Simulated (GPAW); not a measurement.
An input for GPAW 26.7.0 (PtSe2 (P-3m1)):

```python
import json
import numpy as np
from gpaw.mpi import world
from gpaw.response.g0w0 import G0W0

gw = G0W0('full.gpw',
    filename='gw',
    kpts=[0, 3, 14],
    bands=(12, 16),
    ecut=60,
    nbands=73,
    integrate_gamma='WS',
    ppa=True,
    xc='rALDA',
    fxc_mode='GWG')
gw.calculate()
res = {mode: {k: v for k, v in r.items() if k != 'sigma_eskwn'}
       for mode, r in gw.all_results.items()}

if world.rank == 0:
    with open('result.json', 'w') as f:
        json.dump(res, f, default=lambda x: x.tolist())
```

```sh
mpirun -n 4 gpaw python run.py
```

The stored states that it reads are on a 6×6×4 mesh. The structure is trigonal, space group P-3m1 (No. 164). The conventional cell has a = 3.717 Å, b = 3.717 Å, c = 5.820 Å, α = 90.00°, β = 90.00°, γ = 120.00°. Nearest to Pt lie 6 Se at 2.52 Å. Se has 3 Pt at 2.52 Å nearest. Farther neighbours and most contacts between anions are not listed.

Q: How long will it take on 4 MPI ranks of Arm Neoverse V2, shared host, and how much memory?

It took 2.2 min; on shared hardware allow 66 s to 4.4 min. Peak host memory was 2.1 GiB.

The screening grows as filled bands × empty bands × pairs of k points, times the square of the screening basis for the matrix.

[Paths, hosts, dates, memory and timing lines, banners, echoed tables and standing remarks are left out of the program output.]

[Logs are printed without paths, hosts, clocks, repeated set-up lines and the standing remarks that a program may print on its own settings, such as how far it seeks lower states.]

[Runs of the session that timed out or met a known fault of the program may be left out.]

[Hosts, paths, dates, database ids (printed as entryN), source tags and the programs' standing remarks are cut or masked in the printed files.]
